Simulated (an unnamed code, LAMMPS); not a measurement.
# Amorphous 29Ga2O3-71GeO2 (mol %) (86 atoms) in motion

Aim: follow amorphous 29Ga2O3-71GeO2 (mol %) (86 atoms) for a short time with forces from DFT, then look at structure and electrons in the last frame.

Program: the unnamed code. Level of theory: Kohn-Sham DFT, PBE, PAW (set soft_2), plane waves. Results are calculated unless marked as measured.

Report form: the programs' logs are mostly left out.

**1. The structure**

The cell holds 86 atoms: 14 Ga, 17 Ge and 55 O. Its edges and angles: a = 10.944 Å, b = 10.944 Å, c = 10.944 Å, α = 90.0°, β = 90.0°, γ = 90.0°. 86 atoms (14 Fe, 17 Ge, 55 O) placed at random at 3.74 g/cm³, melted at 5000 K for 10 ps at fixed volume with the Morse and Coulomb pair potential with partial charges (Pedone, Malavasi, Menziani, Cormack and Segre, J. Phys. Chem. B 110, 11780 (2006)). Quenched from 5000 K to 300 K at 100 K/ps and fixed volume, held 5 ps, then minimised at fixed cell. Then Fe was replaced by Ga and the cell scaled by 1.006 (the potential has no terms for the new elements, so the cell is a start for a DFT relaxation).

Before any run, some limits are plain. The quench rate of 100 K/ps far exceeds what a furnace or splat quench reaches, so expect more defects and frozen-in strain than in a real sample. The starting topology of bonds comes from the classical model. Only the Γ point is sampled, in a cell whose shortest periodic width is 11 Å.

**2. Making the structure**

A classical potential makes the cell.

This step: classical MD, Morse and Coulomb pair potential with partial charges (Pedone, Malavasi, Menziani, Cormack and Segre, J. Phys. Chem. B 110, 11780 (2006)) (LAMMPS 22 Jul 2025 - Update 4).

The input, in.lmp:

```
# melt-quench of Fe14Ge17O55
units metal
atom_style charge
boundary p p p
region box block 0 10.8786 0 10.8786 0 10.8786
create_box 3 box
mass 1 55.8450   # Fe
mass 2 72.6300   # Ge
mass 3 15.9990   # O
create_atoms 1 random 14 207841 NULL overlap 1.5 maxtry 2000
create_atoms 2 random 17 207848 NULL overlap 1.5 maxtry 2000
create_atoms 3 random 55 207855 NULL overlap 1.5 maxtry 2000
pair_style hybrid/overlay pedone 5.5 coul/long 8.0
pair_coeff * * coul/long
pair_coeff 1 3 pedone 0.418981 1.620376 2.382183 2   # Fe-O
pair_coeff 2 3 pedone 0.158118 2.294230 2.261313 5   # Ge-O
pair_coeff 3 3 pedone 0.042395 1.379316 3.618701 22   # O-O
set type 1 charge 1.8
set type 2 charge 2.4
set type 3 charge -1.2
kspace_style pppm 1.0e-4
neigh_modify delay 0 every 1 check yes
thermo_style custom step time temp pe press density
thermo_modify norm yes
timestep 0.002
thermo 100
min_style cg
minimize 1e-4 1e-4 200 2000
reset_timestep 0
velocity all create 5000 207842 mom yes dist gaussian
fix lim all nve/limit 0.05
fix lan all langevin 5000 5000 0.2 207843 zero yes
thermo 500
run 1000 post no
# [... 10 lines left out ...]
thermo 1250
fix md all nvt temp 300 300 0.2
run 2500 post no
unfix md
thermo 100
min_style cg
minimize 0 1e-3 2000 20000
write_dump all custom glass.dump id type xs ys zs modify sort id
```

Command:

```console
$ lmp -in in.lmp -log none -nocite
```

**3. Single point at the start**

A single point comes first, to see the forces before anything moves.

The input, input.yaml:

```yaml
crystal:
  lattice:
    - [10.94387, 0.0, 0.0]
    - [0.0, 10.94387, 0.0]
    - [0.0, 0.0, 10.94387]
  atoms:
    - { symbol: Ga, position: [0.08249, 0.75111, 0.97763] }
    - { symbol: Ga, position: [0.80927, 0.3933, 0.03783] }
    - { symbol: Ga, position: [0.9255, 0.9024, 0.19581] }
    - { symbol: Ga, position: [0.24964, 0.55693, 0.84363] }
    - { symbol: Ga, position: [0.38336, 0.12706, 0.03877] }
    - { symbol: Ga, position: [0.20319, 0.92734, 0.22745] }
    - { symbol: Ga, position: [0.5902, 0.54837, 0.12408] }
    - { symbol: Ga, position: [0.8177, 0.89494, 0.86096] }
[... 74 atom lines left out ...]
    - { symbol: O, position: [0.58736, 0.08782, 0.03728] }
    - { symbol: O, position: [0.38978, 0.22714, 0.37994] }
    - { symbol: O, position: [0.43661, 0.26314, 0.12857] }
    - { symbol: O, position: [0.63233, 0.64536, 0.96859] }
kpoints:
  mp_grid: { grid: [1, 1, 1] }
hamiltonian:
  xc: pbe
scf:
  occupations: { method: fixed }
output:
  forces: true
  stress: true
```

Command:

```console
$ dft run input.yaml --threads 4 --pin off --max-ram 8192MiB --backend cpu --events-out ev --progress --plain --runs-dir out
```

Wall time 14 s (4 threads of Arm Neoverse V2, shared host); peak memory 1.8 GiB; 52 s of CPU time.

The run gave:

```yaml
free_energy: -157176.1022 eV
free_energy_per_atom: -1827.6291 eV/atom
scf_cycles: 9
pressure: -0.7348 GPa
r_m_s_force_component: 0.8249 eV/Å
longest_force: 2.68 eV/Å
fermi_energy: 3.823 eV
```

The r.m.s. force component of 0.82 eV/Å and the pressure of -0.73 GPa set the starting point.

Neighbours are counted within 2.23 Å (O-Ge), 2.50 Å (O-Ga).

Length of the force by element and coordination:

```tsv
element	coordination	atoms	mean length of the force (eV/Å)	spread	least	most
Ga	all	14	0.795	0.223	0.354	1.14
Ga	4	1	0.805	0	0.805	0.805
Ga	5	9	0.861	0.158	0.507	1.05
Ga	6	4	0.646	0.293	0.354	1.14
Ge	all	17	1.02	0.469	0.176	2.14
Ge	4	14	1.07	0.496	0.176	2.14
Ge	5	3	0.774	0.149	0.588	0.954
O	all	55	1.47	0.680	0.386	2.68
O	2	23	1.34	0.640	0.441	2.46
O	3	30	1.53	0.697	0.386	2.68
O	4	2	2.13	0.235	1.90	2.37
```

**4. Dynamics started at 300 K**

A Nosé–Hoover thermostat steers the temperature while disturbing the dynamics little. The time step is 1.0 fs.

Changes to input.yaml since step 3:

```diff
@@ -16 +16,8 @@
   stress: true
+md:
+  timestep: 1.0
+  n_steps: 206
+  ensemble: nvt_nose_hoover
+  temperature: 300
+  initial_velocities: maxwell_boltzmann
+  seed: 8838
```

The job ended after 29 min (4 threads; peak memory 2 GiB; 1.8 h of CPU time).

The program notes that the SCF threshold is loose for the stress and it switched symmetry off.

The trajectory, sampled:

```tsv
time (fs)	T (K)	potential (meV/atom)	conserved (meV/atom)
0.0	300	0.0	0.00
14.0	438	-17.8	-0.05
27.0	379	-10.9	-0.02
41.0	294	-1.1	0.00
55.0	395	-15.3	-0.04
69.0	414	-19.6	-0.03
82.0	399	-20.0	-0.03
96.0	331	-13.5	-0.02
110.0	411	-25.6	-0.05
124.0	348	-19.2	-0.02
137.0	360	-22.1	-0.04
151.0	358	-23.0	-0.04
165.0	350	-23.3	-0.03
179.0	370	-27.3	-0.05
192.0	351	-26.3	-0.04
206.0	333	-25.6	-0.03
```

Mean square displacement from the first frame to the last: Ga 0.11 Å², Ge 0.057 Å², O 0.12 Å².

Table of mean square displacement by time lag:

```tsv
time lag (fs)	Ga (Å²)	Ge (Å²)	O (Å²)
1.0	1.1e-5	1.4e-5	5.8e-5
5.0	2.7e-4	3.4e-4	0.00142
9.0	8.7e-4	0.00109	0.00444
13.0	0.00178	0.00220	0.00874
22.0	0.00479	0.00570	0.0204
26.0	0.00648	0.00753	0.0254
30.0	0.00833	0.00943	0.0299
35.0	0.0108	0.0118	0.0348
39.0	0.0129	0.0137	0.0382
43.0	0.0150	0.0155	0.0413
47.0	0.0172	0.0172	0.0443
56.0	0.0222	0.0209	0.0507
60.0	0.0245	0.0224	0.0535
64.0	0.0268	0.0239	0.0563
69.0	0.0297	0.0258	0.0597
73.0	0.0320	0.0273	0.0624
77.0	0.0344	0.0288	0.0652
81.0	0.0368	0.0302	0.0682
90.0	0.0423	0.0335	0.0755
94.0	0.0447	0.0350	0.0789
98.0	0.0472	0.0365	0.0822
103.0	0.0503	0.0383	0.0862
```

Over the second half of 206 fs the temperature averages 360 K with swings of 20 K r.m.s. The conserved energy stays within 0.059 meV/atom, peak to peak. From first frame to last O has the largest mean square displacement, 0.12 Å² at the end; the farthest move is 0.67 Å. The mean temperature of 360 K lies well off the 300 K of the input, so the thermostat hasn't yet brought the run to equilibrium. The count of bonds goes from 144 in the first frame to 141 in the last, by one set of cutoffs: 5 pairs passed out of them and 2 came within. The run spans 0.21 ps, too short for its means to be equilibrium values.

**5. Distances and neighbours late in the run**

The g(r) is a mean over the second half; what follows it is taken at the last frame.

Bonds before and after, by the cutoffs listed below:

```tsv
pair	bonds before	bonds after	mean before (Å)	mean after (Å)	spread before (Å)	spread after (Å)
O-Ge	71	70	1.765	1.805	0.057	0.065
O-Ga	73	71	2.041	2.012	0.146	0.144
```

Density 3.92 g/cm³, 15.24 Å³ an atom.

Mean of 14 frames. Pair distribution functions g(r), in bins of 0.2 Å:

```tsv
r (Å)	total	O-O	O-Ge	O-Ga	Ge-Ge	Ge-Ga	Ga-Ga
1.60	0.06	0.00	0.26	0.00	0.00	0.00	0.00
1.80	3.45	0.00	10.67	3.62	0.00	0.00	0.00
2.00	1.58	0.00	1.02	6.38	0.00	0.00	0.00
2.20	0.34	0.00	0.05	1.59	0.00	0.00	0.00
2.40	0.20	0.23	0.06	0.43	0.00	0.00	0.00
2.60	0.76	1.52	0.06	0.40	0.00	0.18	1.15
2.80	1.27	2.78	0.04	0.21	0.00	0.67	1.14
3.00	1.42	2.84	0.19	0.09	0.52	1.62	2.33
3.20	0.93	1.20	0.36	0.28	1.60	2.25	2.92
3.40	1.01	0.90	0.54	0.54	3.93	2.43	3.03
3.60	0.90	0.58	0.94	1.02	0.73	1.72	2.94
3.80	0.93	0.57	1.12	1.42	0.00	1.28	1.23
4.00	0.83	0.65	1.08	1.16	0.57	0.38	0.07
4.20	1.14	0.76	1.60	1.57	0.73	0.88	0.36
4.40	1.14	0.63	1.93	1.60	0.42	0.49	0.39
4.60	1.06	0.74	1.36	1.66	0.50	0.58	0.32
4.80	1.00	0.98	0.95	1.25	0.66	0.93	0.31
5.00	1.11	1.28	0.84	1.02	1.58	1.13	0.96
5.20	1.06	1.31	0.81	0.84	1.62	0.93	1.11
5.40	1.06	1.41	0.75	0.56	1.34	1.21	1.94
```

Bonds by pair of elements; cutoffs follow the first minimum of g(r), held within bounds set by covalent radii, and pairs that aren't listed don't count as bonded:

```tsv
pair A-B	cutoff (Å)	bonds	mean length (Å)	spread (Å)	shortest (Å)	B about A	A about B
O-Ge	2.27	70	1.80	0.065	1.66	1.27	4.12
O-Ga	2.48	71	2.01	0.144	1.76	1.29	5.07
```

How many atoms have how many bonded neighbours:

```tsv
element	mean	2	3	4	5	6
Ga	5.07	0	0	3	7	4
Ge	4.12	0	0	15	2	0
O	2.56	24	31	0	0	0
```

Bond angles (no mean is given where the spread exceeds 20°):

```tsv
angle	count	mean (°)	spread (°)
O-Ga-O	148	-	-
O-Ge-O	110	109	14.5
Ga-O-Ge	57	-	-
Ga-O-Ga	39	-	-
Ge-O-Ge	21	138	12.3
```

Oxygen atoms by the number of network formers (Si, P, Ge, B, Al, As, Ga) bound to them:

```tsv
network formers bound to O	O atoms	per cent
0	0	0
1	0	0
2	24	43.6
3	31	56.4
```

Network units: each former by its oxygen neighbours and how many of them bridge to another former:

```tsv
former	O neighbours	bridging O	atoms
Ge	4	4	15
Ge	5	5	2
Ga	4	4	3
Ga	5	5	7
Ga	6	6	4
```

Bond length by coordination (bonds to H left out):

```tsv
element	coordination	atoms	mean bond length (Å)
Ga	4	3	1.90
Ga	5	7	2.02
Ga	6	4	2.06
Ge	4	15	1.80
Ge	5	2	1.86
O	2	24	1.80
O	3	31	1.97
```

Rings of the network by King's shortest-path rule, up to 12 atoms, one path for each pair of neighbours; H, halogens, alkali and alkaline-earth atoms are left out, and the last column divides by all other atoms, bonded or not:

```tsv
ring size (atoms)	rings	per network atom
4	21	0.244
6	30	0.349
8	59	0.686
10	21	0.244
12	20	0.233
```

For some of the pairs, g(r) has its first main peak near 2.9 Å (O-O), 1.8 Å (O-Ge), 1.9 Å (O-Ga) and 3.4 Å (Ge-Ge). By these cutoffs 50 % of Ga atoms have 5, 88 % of Ge atoms have 4 and 56 % of O atoms have 3 bonded neighbours. 44 % of the oxygens bridge two formers (Ge and Ga) and 0 % are non-bridging; 56 % join three. The commonest Ge unit has 4 oxygens, 4 of them shared with other formers (15 of 17 atoms). Rings of 8 atoms are the most common (39 % of those counted); sizes run from 4 to 12, where the search stops.

**6. Single point at the last frame**

The last frame is solved once more, with the analyses that the dynamics left out.

The input, input.yaml:

```yaml
crystal:
  lattice:
    - [10.94387, 0.0, 0.0]
    - [0.0, 10.94387, 0.0]
    - [0.0, 0.0, 10.94387]
  atoms:
    - { symbol: Ga, position: [0.07124, 0.78423, 0.99712] }
    - { symbol: Ga, position: [0.82646, 0.35658, 0.00572] }
    - { symbol: Ga, position: [0.9355, 0.91723, 0.21201] }
    - { symbol: Ga, position: [0.23516, 0.57612, 0.8291] }
    - { symbol: Ga, position: [0.3742, 0.13503, 0.03746] }
    - { symbol: Ga, position: [0.2178, 0.94392, 0.23183] }
    - { symbol: Ga, position: [0.60752, 0.54224, 0.1312] }
    - { symbol: Ga, position: [0.76477, 0.90451, 0.84873] }
[... 74 atom lines left out ...]
    - { symbol: O, position: [0.55712, 0.07802, 0.02169] }
    - { symbol: O, position: [0.41395, 0.25269, 0.41539] }
    - { symbol: O, position: [0.4469, 0.26531, 0.12326] }
    - { symbol: O, position: [0.63687, 0.6453, 0.98202] }
kpoints:
  mp_grid: { grid: [1, 1, 1] }
hamiltonian:
  xc: pbe
scf:
  occupations: { method: fixed }
output:
  forces: true
  stress: true
  populations: true
  dos:
    method: { smearing: { sigma: 0.15 } }
    de: 0.1
    projected: { site_lists: { Ga: [Ga], Ge: [Ge], O: [O] } }
  eigenvalues: true
  write_density: true
  write_potential: true
  volumetric_format: npy
  elf: true
```

The job ended after 24 s (4 threads; peak memory 1.9 GiB; 90 s of CPU time).

The program notes that the exchange-correlation potential is rough where the density is thin.

The run gave:

```yaml
free_energy: -157178.3036 eV
free_energy_per_atom: -1827.6547 eV/atom
scf_cycles: 9
pressure: -2.932 GPa
r_m_s_force_component: 0.7616 eV/Å
longest_force: 3.107 eV/Å
fermi_energy: 3.88 eV
spacing_of_highest_filled_and_lowest_empty_level: 1.181 eV
spilling_of_the_projection: 0.004452
```

Neighbours are counted within 2.27 Å (O-Ge), 2.48 Å (O-Ga), the cutoffs taken from the dynamics.

Length of the force by element and coordination:

```tsv
element	coordination	atoms	mean length of the force (eV/Å)	spread	least	most
Ga	all	14	1.10	0.444	0.351	1.72
Ga	4	3	1.16	0.301	0.760	1.48
Ga	5	7	1.16	0.429	0.351	1.65
Ga	6	4	0.957	0.520	0.434	1.72
Ge	all	17	1.68	0.779	0.526	3.11
Ge	4	15	1.71	0.752	0.566	3.11
Ge	5	2	1.45	0.925	0.526	2.38
O	all	55	1.01	0.534	0.0806	2.42
O	2	24	0.952	0.573	0.0806	2.11
O	3	31	1.05	0.498	0.16	2.42
```

Löwdin charges by element and coordination (they lack the spilled electrons, 0.039 e an atom on average):

```tsv
element	coordination	atoms	mean charge (e)	spread	least	most
Ga	all	14	1.05	0.0337	1.00	1.11
Ga	4	3	1.10	0.0077	1.09	1.11
Ga	5	7	1.04	0.0226	1.01	1.09
Ga	6	4	1.02	0.015	1.00	1.04
Ge	all	17	1.56	0.0295	1.51	1.62
Ge	4	15	1.56	0.0295	1.51	1.62
Ge	5	2	1.54	0.0127	1.52	1.55
O	all	55	-0.689	0.0278	-0.753	-0.630
O	2	24	-0.711	0.0209	-0.753	-0.671
O	3	31	-0.671	0.0193	-0.706	-0.630
```

States in the cell by windows of 1 eV, zero at the Fermi level; the larger projections on atomic orbitals stand beside the total:

```tsv
from (eV)	to (eV)	total	O p	Ge p	Ga d
-14	-13	113.7	1.7	0.3	109.0
-13	-12	15.4	0.3	0.0	14.0
-12	-10	0.0	0.0	0.0	0.0
-10	-9	6.1	3.3	0.2	0.1
-9	-8	11.9	6.6	0.4	0.2
-8	-7	12.1	7.0	0.6	0.1
-7	-6	20.0	12.5	1.4	0.2
-6	-5	27.8	19.5	3.7	0.2
-5	-4	36.7	27.1	4.2	0.3
-4	-3	41.6	33.2	2.9	0.3
-3	-2	62.0	55.3	1.9	0.3
-2	-1	80.2	76.1	1.0	0.4
-1	0	30.4	29.2	0.2	0.1
0	1	1.3	1.2	0.0	0.0
1	2	2.0	0.4	0.0	0.0
2	3	5.5	1.7	0.4	0.0
3	4	12.3	3.5	1.0	0.0
4	5	18.8	5.4	1.9	0.0
```

With fixed occupations the program's Fermi level is the highest filled level; weight inside the gap is the broadening of levels at its edges.

Between -26 and -14 eV lie 291 more states.

The levels nearest the highest filled one (over half full), pooled over k-points and spins:

```tsv
level less the highest filled one (eV)	occupation
-0.563	2
-0.501	2
-0.412	2
-0.402	2
-0.359	2
0	2
1.18	0
2.55	0
2.84	0
2.93	0
3.03	0
3.32	0
```

ELF in the ac plane at fractional y = 0.253, with atoms of Ga and Ge and O within 0.2 Å of it. It is the smooth field of the valence electrons, not physical close to the nuclei.

Ten even steps from '_' (0.00) to '@' (0.87), each cell a mean:
```
%%++::::::======::____..::::::....______....--==--::..::##@@@@
%%%%--::::::::::____..++%%%%##++::____..::++%%%%%%++..--%%##++
%%##--........______::##@@%%%%%%++::....==%%##++%%##::::##%%##
**==..______________::##@@@@%%@@##::....++@@%%##%%**::::==**##
..__________________..==##%%%%##++..__..==##%%%%##==::::::::::
::..____________________::--==--..______..--====--::::::------
%%**--______..--====--..____________________........::==##%%%%
@@%%==______--##%%@@%%**--________________________..==##@@%%%%
@@**::______--##@@@@@@##==..______________________..==##@@@@%%
++::________..--**%%##++::__________________________..==**####
......::--::....::--::..________________________________..::::
..::==##%%##++::......::--++++==::____________..--====--::....
..::**@@@@@@##--..::==**%%@@@@##==____________..++%%@@@@##++::
__..**@@@@@@##--..--**%%****@@%%--______..____..++%%@@@@@@##--
____==%%@@%%++..__--##%%##**%%**::..::==++--..__--**%%@@@@##--
____..==++==::____::==##%%##++--::::++##%%##==....--++****==::
________..__________..--==--..____::**@@@@%%**::::::::::....__
______________________..::::..____::**@@@@%%++::::::--::..____
______________________::--====::::::==####++::::==****##++--..
____......__________::++##%%%%##==....::::..__--##%%##@@@@**::
____....____________--##@@****%%##::__________==%%@@%%@@@@**..
____________________::**@@####@@##::__________::**%%%%%%**--__
____....::::::::..__..--++####**--..........__..::--==--..____
==::::::--======::____......................__..........::==++
```
Columns run along a (10.9 Å), rows up along c (10.9 Å). Atoms in or near the plane, at fractional coordinates: Ga at (0.58, 0.96), Ge at (0.50, 0.28), O at (0.74, 0.87), O at (0.97, 0.92), O at (0.41, 0.42), O at (0.45, 0.12).

Valence density in the ac plane at fractional y = 0.253, with atoms of Ga and Ge and O within 0.2 Å of it. It is the smooth field of the valence electrons, not physical close to the nuclei.

Values in e/Å³, 13 rows by 16 columns, each cell a mean:
```
 2  1  1  0  0  0  0  1  2 21  2  1  1  0  1  4
 1  0  0  0  0  0  2  4  1  1  0  4  4  1  1  3
 0  0  0  0  0  0  1  1  0  0  0  1  1  0  0  0
 0  0  0  0  0  0  0  0  0  0  0  0  0  0  1  2
 1  0  0  0  1  1  0  0  0  0  0  0  0  0  1  4
 0  0  0  0  0  0  0  0  0  0  0  0  0  0  0  0
 0  0  1  0  0  0  1  1  0  0  0  0  0  0  0  0
 0  0  1  0  0  1  5  3  0  0  0  0  0  1  2  0
 0  0  0  0  0  0  1  2  2  1  1  0  0  0  0  0
 0  0  0  0  0  0  0  7 11  1  1  1  1  1  0  0
 0  0  0  0  0  0  1  2  1  0  0  0  1  3  1  0
 0  0  0  0  0  0  2  4  1  0  0  0  0  2  1  0
 0  0  0  0  0  0  0  0  0  2  0  0  0  0  0  0
```
Columns run along a (10.9 Å), rows up along c (10.9 Å). Atoms in or near the plane, at fractional coordinates: Ga at (0.58, 0.96), Ge at (0.50, 0.28), O at (0.74, 0.87), O at (0.97, 0.92), O at (0.41, 0.42), O at (0.45, 0.12).

Mean Löwdin charges: Ga +1.05, Ge +1.56, O -0.69 e (they miss 0.45 % of the electrons, so they add up to more than the cell's charge).

Local excerpt of 13 atoms (numbers count through the whole input) about Ga9, which has 4 bonded neighbours where the commonest count for Ga is 5; x, y, z are measured from there.

```tsv
atom	x	y	z	distance (Å)	bonds	Löwdin charge (e)	Fx	Fy	Fz (eV/Å)
Ga9	0.00	0.00	0.00	0.00	4	1.09	0.30	-0.38	-0.58
O77	-0.54	1.20	1.31	1.85	3	-0.68	-0.05	0.24	0.56
O52	-1.60	-0.95	0.13	1.86	3	-0.66	-0.59	0.19	-0.28
O86	1.28	-0.95	0.99	1.88	3	-0.65	-0.49	-0.39	0.21
O50	1.03	1.35	-1.12	2.03	3	-0.64	-0.82	-0.90	-1.19
O71	-0.92	0.28	-2.52	2.69	2	-0.72	-0.27	-0.05	0.39
Ga10	-2.00	-0.06	2.05	2.87	6	1.02	1.12	0.20	0.25
O45	2.27	1.57	1.32	3.06	3	-0.68	-0.40	0.82	0.56
Ge21	0.73	2.23	2.04	3.11	4	1.57	0.76	-2.00	0.62
Ge24	0.25	1.55	-2.85	3.25	4	1.52	0.01	1.15	-0.01
O78	-1.04	-1.60	2.64	3.26	3	-0.66	0.93	0.07	0.64
Ga8	2.68	1.88	-0.47	3.31	4	1.11	0.79	-1.21	0.35
Ga12	2.98	-0.43	1.46	3.35	6	1.02	0.18	0.14	-0.37
```

The column of bonds counts only the pairs O-Ge within 2.27 Å, O-Ga within 2.48 Å; other neighbours, such as metal atoms beside each other in a compound, aren't counted, and periodic images can show an atom twice.

**7. Summary of results**

| Quantity | Value |
| --- | --- |
| mean temperature, second half | 360.3 K |
| temperature swing, second half | 20.19 K |
| mean pressure, second half | -2.824 GPa |
| slope of the conserved energy against time, by least squares | -0.0929 meV/atom/ps |
| free energy per atom | -1827.6547 eV/atom |
| pressure | -2.932 GPa |
| r.m.s. force component | 0.7616 eV/Å |
| gap (highest filled to lowest empty level) | 1.181 eV |
| wall time of the 3 DFT runs | 29 min |

In words: Over the second half of 206 fs the temperature averages 360 K with swings of 20 K r.m.s. The conserved energy stays within 0.059 meV/atom, peak to peak. The mean temperature of 360 K lies well off the 300 K of the input, so the thermostat hasn't yet brought the run to equilibrium. The count of bonds goes from 144 in the first frame to 141 in the last, by one set of cutoffs: 5 pairs passed out of them and 2 came within. The run spans 0.21 ps, too short for its means to be equilibrium values. With the cutoffs above, 50 % of Ga atoms have 5, 88 % of Ge atoms have 4 and 56 % of O atoms have 3 bonded neighbours. 44 % of the oxygens bridge two formers (Ge and Ga) and 0 % are non-bridging; 56 % join three.

Between filled and empty levels lie 1.18 eV (at Γ alone); a semilocal functional tends to put such gaps too low. In a disordered cell it changes from sample to sample, and tail or defect levels can set it.

What to keep in mind: The starting topology of bonds comes from the classical model; in DFT 5 of its 144 bonded pairs passed out of the cutoffs and 2 came within them. The pressure of -2.9 GPa is that of one thermal frame at a volume set beforehand, without the kinetic term.

[Logs are printed without paths, hosts, clocks, repeated set-up lines and the standing remarks that a program may print on its own settings, such as how far it seeks lower states.]

[Hosts, paths, dates, database ids (printed as entryN), source tags and the programs' standing remarks are cut or masked in the printed files.]
